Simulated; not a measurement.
## CmCl3: band edges, effective masses and transport

How do electrons and holes move in CmCl3? Find the band edges, their curvature and the transport coefficients against doping.

Method: DFT PBE+U, scalar-relativistic, plane waves, PAW.

In doubt: an open 5f shell, unless half filled, can sit in one of many states, so energies may not be the lowest and differences between runs may mislead.

### 1. Starting point

The structure is hexagonal, space group P6_3/m (No. 176). The conventional cell has a = 7.374 Å, b = 7.374 Å, c = 4.185 Å, α = 90.00°, β = 90.00°, γ = 120.00°. Nearest to Cm lie 9 Cl at 2.86 to 2.91 Å. Nearest to Cl lie 3 Cm at 2.86 to 2.91 Å. Farther neighbours and most contacts between anions are not listed.

### 2. A first look on a coarse mesh

A cheap first run: it tells metal from semiconductor and sets the mesh and the occupations of what follows.

The input, input.yaml:

```yaml
crystal:
  lattice:
    - [7.3743, 0.0, 0.0]
    - [-3.68715, 6.386331, 0.0]
    - [0.0, 0.0, 4.185]
  atoms:
    - { symbol: Cm, position: [0.333333, 0.666667, 0.25], spin: 7.0 }
    - { symbol: Cm, position: [0.666667, 0.333333, 0.75], spin: 7.0 }
    - { symbol: Cl, position: [0.3882, 0.3018, 0.25] }
    - { symbol: Cl, position: [0.0864, 0.3882, 0.75] }
    - { symbol: Cl, position: [0.6982, 0.0864, 0.25] }
    - { symbol: Cl, position: [0.6118, 0.6982, 0.75] }
    - { symbol: Cl, position: [0.9136, 0.6118, 0.25] }
    - { symbol: Cl, position: [0.3018, 0.9136, 0.75] }
kpoints:
  mp_grid: { grid: [3, 3, 4] }
hamiltonian:
  xc: pbe
  hubbard:
    sites: [{ species: Cm, l: f, u_eff: 4.0 }]
    projectors: ortho-atomic
scf:
  occupations: { method: gaussian, width: 0.05 }
output:
  forces: true
  stress: true
  eigenvalues: true
  populations: true
magnetization:
  spin_polarized: true
```

Run with:

```sh
dft run input.yaml --threads 4 --pin off --max-ram 9216MiB --backend cpu --events-out ev --progress --plain --runs-dir out
```

Numbers of over 12 decimals in the logs are rounded to 6 here.

What it wrote:

```text
Warning: the atoms were moved onto the symmetric positions of the space group found under crystal.symmetry.tolerance 1.0e-5 (fractional; no operation is sought that the atoms, as they stand in a round, miss by more than twice it, and no atom is moved by as much as it), and the run uses the moved positions. Before a round's move an operation carried an atom to 7.37e-6 Å from where it should land, the largest such dist [...]
Engine: dft, aarch64-unknown-linux-gnu
Pseudopotentials: kind: paw
Pseudopotential: Cm, paw, valence charge 18, recommended cutoff 420 eV (normal), Cm.paw
Pseudopotential: Cl, paw, valence charge 7, recommended cutoff 420 eV (normal), Cl.paw
Functional definition: PBE
  parameter kappa = 0.804
  parameter beta = 0.066725
  exchange = pbe_x(kappa = kappa, mu = beta*pi^2/3)
  correlation = pbe_c(beta = beta)
Crystal: 8 atoms, lattice volume = 197.091 Å³
Basis set: ecut = 420 eV, 3853 PW (Γ), exchange–correlation on 100×100×60 points (8 copies of the dense FFT grid, shifted against one another)
Bands: 56, of which v1, the nominal top of the filled ones, is band 39 counted from 1 (38 counted from 0)
Symmetry: 12 space group operations
Space group: P63/m (ITA 176), of the structure as read, at distance tolerance 5.8e-5 Å
Magnetic group: BNS 176.143 (UNI 1373), of the structure as read, at distance tolerance 5.8e-5 Å
k-points: 9 of 36
Non-local potential: Cm, projectors of the file, l = 0: 3, l = 1: 2, l = 2: 2, l = 3: 3
Non-local potential: Cl, projectors of the file, l = 0: 2, l = 1: 2, l = 2: 2
PAW form: soft (Blöchl's): semilocal exchange-correlation on the pseudo side does not see the compensation charge
PAW one-centre angular grid: Cm, 590 points (default); XC on 64 Gauss nodes
PAW one-centre angular grid: Cl, 110 points (default); XC on 64 Gauss nodes
Initial density: superposition of atomic densities (chi_scale 0.1, normalization cell, long waves kept (reshape's long-wave potential 0.17 eV rms))
Starting moments: Σ|m| = 14 μB on 2 of 8 sites
Initial wavefunctions: pseudopotential atomic-orbital guess
Functional: x = pbe(κ = 0.804, μ = 0.219515), c = pbe(β = 0.066725)
SCF iter   1: F=—  HF=-38889.096749 eV  |F-HF|=—  |Δ(HF+E_count)|=         —  Δρ=4.68e-2 (↑4.68e-2 ↓3.25e-2)  dr2=3.01e1  dr2_m=2.04e-1  M=14.000 μB ∫|m|=14.280 μB  β_m=0.30  ethr=3.10e-3  ⟨swp⟩=7.8  Hψ=3956  notcnv=0
Mixer restart at iter 1: flushing history
preconditioner: auto → Resta (q_TF=auto, 2.338 Å⁻¹)  ε∞=6.0  [insulator: Δε(μ)=1.122 eV  Ē_g=9.797 eV  σ=0.050 eV  W_gap=1.00  n_scr=44 (ndim 8)  ℏωp=21.8 eV  f_vac=0.077  D(μ)=0.00/eV (n_scr^D=0)  ε∞_Penn≈6.0]
spin=Collinear: Resta preconditioning applied to the charge; magnetization (m = ρ↑ − ρ↓) channel mixes plain (no charge-response kernel on spin).
SCF iter   2: F=—  HF=-38884.445252 eV  |F-HF|=—  |Δ(HF+E_count)|=    4.65e0  Δρ=2.33e-2 (↑2.33e-2 ↓1.59e-2)  dr2=8.05e0  dr2_m=7.34e-2  M=14.000 μB ∫|m|=14.174 μB  β_m=0.43  ethr=3.10e-3  ⟨swp⟩=3.0  Hψ=2225  notcnv=0  defer=112
SCF iter   3: F=—  HF=-38882.384577 eV  |F-HF|=—  |Δ(HF+E_count)|=    2.06e0  Δρ=6.13e-3 (↑6.13e-3 ↓5.60e-3)  dr2=7.50e-1  dr2_m=3.32e-3  M=14.000 μB ∫|m|=14.168 μB  β_m=0.63  ethr=3.10e-3  ⟨swp⟩=3.0  Hψ=2116  notcnv=0  defer=112
SCF iter   4: F=—  HF=-38882.245932 eV  |F-HF|=—  |Δ(HF+E_count)|=   1.39e-1  Δρ=2.76e-3 (↑2.70e-3 ↓2.76e-3)  dr2=8.23e-2  dr2_m=1.25e-4  M=14.000 μB ∫|m|=14.217 μB  β_m=0.81  ethr=9.61e-4  ⟨swp⟩=3.2  Hψ=1953  notcnv=0  defer=111
SCF iter   5: F=—  HF=-38882.271553 eV  |F-HF|=—  |Δ(HF+E_count)|=   2.56e-2  Δρ=8.06e-4 (↑5.90e-4 ↓8.06e-4)  dr2=7.05e-3  dr2_m=1.22e-4  M=14.000 μB ∫|m|=14.252 μB  β_m=0.91  ethr=1.06e-4  ⟨swp⟩=2.0  Hψ=1927  notcnv=0  defer=111
SCF iter   6: F=—  HF=-38882.274895 eV  |F-HF|=—  |Δ(HF+E_count)|=   3.34e-3  Δρ=3.51e-4 (↑3.51e-4 ↓1.93e-4)  dr2=1.03e-3  dr2_m=2.24e-5  M=14.000 μB ∫|m|=14.263 μB  β_m=0.95  ethr=9.04e-6  ⟨swp⟩=2.0  Hψ=1601  notcnv=0  defer=111
SCF iter   7: F=—  HF=-38882.275621 eV  |F-HF|=—  |Δ(HF+E_count)|=   7.26e-4  Δρ=1.20e-4 (↑9.64e-5 ↓1.20e-4)  dr2=1.70e-4  dr2_m=8.70e-6  M=14.000 μB ∫|m|=14.263 μB  β_m=0.98  ethr=1.32e-6  ⟨swp⟩=2.1  Hψ=1617  notcnv=0  defer=111
SCF iter   8: F=—  HF=-38882.275778 eV  |F-HF|=—  |Δ(HF+E_count)|=   1.57e-4  Δρ=2.58e-5 (↑2.58e-5 ↓2.51e-5)  dr2=1.23e-5  dr2_m=1.63e-8  M=14.000 μB ∫|m|=14.262 μB  β_m=0.99  ethr=2.18e-7  ⟨swp⟩=2.0  Hψ=1397  notcnv=0  defer=111
SCF iter   9: F=—  HF=-38882.275791 eV  |F-HF|=—  |Δ(HF+E_count)|=   1.36e-5  Δρ=1.17e-5 (↑1.17e-5 ↓9.55e-6)  dr2=1.26e-6  dr2_m=2.28e-8  M=14.000 μB ∫|m|=14.262 μB  β_m=0.99  ethr=1.58e-8  ⟨swp⟩=2.1  Hψ=1464  notcnv=0  defer=111
SCF iter  10: F=—  HF=-38882.275794 eV  |F-HF|=—  |Δ(HF+E_count)|=   2.23e-6  Δρ=2.37e-6 (↑2.37e-6 ↓1.58e-6)  dr2=3.54e-8  dr2_m=8.36e-10  M=14.000 μB ∫|m|=14.262 μB  β_m=1.00  ethr=1.62e-9  ⟨swp⟩=2.0  Hψ=1552  notcnv=0  defer=111
SCF iter  11: F=-38882.275794 eV  HF=-38882.275794 eV  |F-HF|=1.92e-9  |Δ(HF+E_count)|=   3.77e-8  Δρ=5.39e-7 (↑5.39e-7 ↓4.18e-7)  dr2=1.77e-9  dr2_m=8.38e-11  M=14.000 μB ∫|m|=14.262 μB  ethr=4.54e-11  ⟨swp⟩=9.5  Hψ=4511  notcnv=0
SCF 1 converged in 11 iterations: F = -38882.275794 eV  dr2 = 1.77e-9
  greatest PAW one-centre occupation: 0.994 electrons in one spin orbital (limit 2), on the Cm atom at site 1 (counted from 0), in its partial waves of l = 0
SCF converged after 11 iterations
Magnetization: 14.0000 μB (46.0000 up, 32.0000 down)
Absolute magnetization: 14.2615 μB (∫|ρ↑−ρ↓|, with the PAW one-centre terms)
Spin contamination: 0.0253 ħ² per cell (⟨S²⟩ above its minimum at these occupations)
Per-site moments (μB) at R_I (Å): [(6.789215, 1.179199), (6.789215, 1.179199), (-0.015999, 1.179199), (-0.015999, 1.179199), (-0.015999, 1.179199), (-0.015999, 1.179199), (-0.015999, 1.179199), (-0.015999, 1.179199)]
Free energy (F): -38882.275794 eV
Harris-Foulkes:  -38882.275794 eV  (|F-HF|=1.92e-9)
Internal energy: -38882.275794 eV  (E = F + TS)
E sigma→0 (E₀):  -38882.275794 eV
Fermi energy:    7.694974 eV
--- Per-component energies (eV) ---
  E_band       = -251.247390
  E_kinetic    = 1678.559635
  E_local      = -6529.226699  (includes V_loc(G=0)·N_el)
  E_nonlocal   = 1740.119218
  E_hartree    = 2473.342624
  E_xc         = -995.977785
  E_vxc        = -1118.216241  (∫ρ·V_xc dr)
  E_hubbard    = 0.409876  (on-site DFT+U / exact-exchange correction)
  E_vhub       = -27.537232  (the Hubbard potential's part of the band-sum identity)
  E_paw        = -31770.891985  (= ΣΔE_a)
  E_vpaw       = -941.629488  (= ΣTr[D̂ρ^β])
  E_aug_tail   = 0.000545  (compensation charges beyond the density's cutoff)
  E_ewald      = -5478.611223
  E_smearing   = -0.000000  (= −TS)
  E_closure    = 0.000000  (closes the sum)
  Σ components = -38882.275794   (vs F -38882.275794, Δ=0.00e0)
--- Forces (eV/Å), atoms counted from 1 ---
  atom   1  Cm    -0.00000000     0.00000000     0.00000000
  atom   2  Cm     0.00000000    -0.00000000    -0.00000000
  atom   3  Cl    -0.07576563    -0.05970130    -0.00000000
  atom   4  Cl     0.01382002    -0.09546561     0.00000000
  atom   5  Cl     0.08958565    -0.03576431     0.00000000
  atom   6  Cl     0.07576563     0.05970130     0.00000000
  atom   7  Cl    -0.01382002     0.09546561    -0.00000000
  atom   8  Cl    -0.08958565     0.03576431    -0.00000000
  max |Σ_I F_I| component: 5.55e-17 eV/Å
--- Stress (GPa, compression-positive) ---
        2.297799      -0.000000       0.000000
        0.000000       2.297799       0.000000
        0.000000       0.000000       2.453055
  P = ⅓ Tr σ = 2.3496 GPa (23.496 kbar)
--- Band table (eV; the first three rows and the last of 18) ---
  k-point 0 ↑: bands = [... 35 lower, 4.1702, 4.1702, 4.2188, 4.2188, 4.2546, 4.8254, 4.8254, 5.0514, ... 13 higher]
  k-point 1 ↑: bands = [... 35 lower, 3.8528, 3.9164, 3.9164, 4.7993, 4.7993, 4.8497, 4.8879, 4.8879, ... 13 higher]
  k-point 2 ↑: bands = [... 35 lower, 3.8856, 4.3366, 4.3366, 4.3366, 4.3366, 4.7273, 4.7273, 5.0726, ... 13 higher]
  k-point 8 ↓: bands = [... 35 lower, 10.0733, 10.0928, 10.0928, 10.1405, 10.1405, 10.1439, 10.1439, 10.2023, ... 13 higher]
Occupation matrices written to <dir>
--- Löwdin populations: 8 sites ---
  site symbol       q [e]    m [muB]
     0     Cm     17.2973     7.0506
     1     Cm     17.2973     7.0506
     2     Cl      7.1993    -0.0213
     3     Cl      7.1993    -0.0213
     4     Cl      7.1993    -0.0213
     5     Cl      7.1993    -0.0213
     6     Cl      7.1993    -0.0213
     7     Cl      7.1993    -0.0213
  spilling = 0.002690 (of n_electrons = 78.000000)
```

Wall time 4.9 s (4 threads of Arm Neoverse V2, shared host); peak memory 0.72 GiB.

The column dr2 measures how far the density is from self-consistency, as an energy; F and HF (Harris–Foulkes) agree once it is small.

A gap read on the k-mesh alone can miss the band edges.

This step gave:

```yaml
free_energy: -38882.2758 eV
magnetization: 14.00 μB
absolute_magnetization: 14.26 μB
site_moments: 6.789, 6.789, -0.01600, -0.01600, -0.01600, -0.01600, -0.01600, -0.01600 μB
pressure: 2.350 GPa
energy_per_atom: -4860.2845 eV
volume_per_atom: 24.64 Å³/atom
gap_by_spin: 4.290, 4.374 eV
vbm_k: 0.3333, 0.3333, 0
cbm_k: 0, 0, 0
gap_on_the_ground_state_mesh: 4.290 eV
direct_gap_on_the_ground_state_mesh: 4.305 eV
```

Site moment by atom:

```tsv
atom	site moment (μB)
Cm1	6.79
Cm2	6.79
Cl3	-0.02
Cl4	-0.02
Cl5	-0.02
Cl6	-0.02
Cl7	-0.02
Cl8	-0.02
```

Force by atom:

```tsv
atom	x (eV/Å)	y (eV/Å)	z (eV/Å)	size
Cm1	0.0000	0.0000	0.0000	0.0000
Cm2	0.0000	0.0000	0.0000	0.0000
Cl3	-0.0758	-0.0597	0.0000	0.0965
Cl4	0.0138	-0.0955	0.0000	0.0965
Cl5	0.0896	-0.0358	0.0000	0.0965
Cl6	0.0758	0.0597	0.0000	0.0965
Cl7	-0.0138	0.0955	0.0000	0.0965
Cl8	-0.0896	0.0358	0.0000	0.0965
```

The cell starts compressed (2.3 GPa), and the mesh shows a gap of 4.29 eV.

(Part 1 of 3 ends here.)

[Launcher and loader lines and one remark on files are left out of these logs.]

[Logs are printed without paths, hosts, clocks, repeated set-up lines and the standing remarks that a program may print on its own settings, such as how far it seeks lower states.]

[Hosts, paths, dates, database ids (printed as entryN), source tags and the programs' standing remarks are cut or masked in the printed files.]
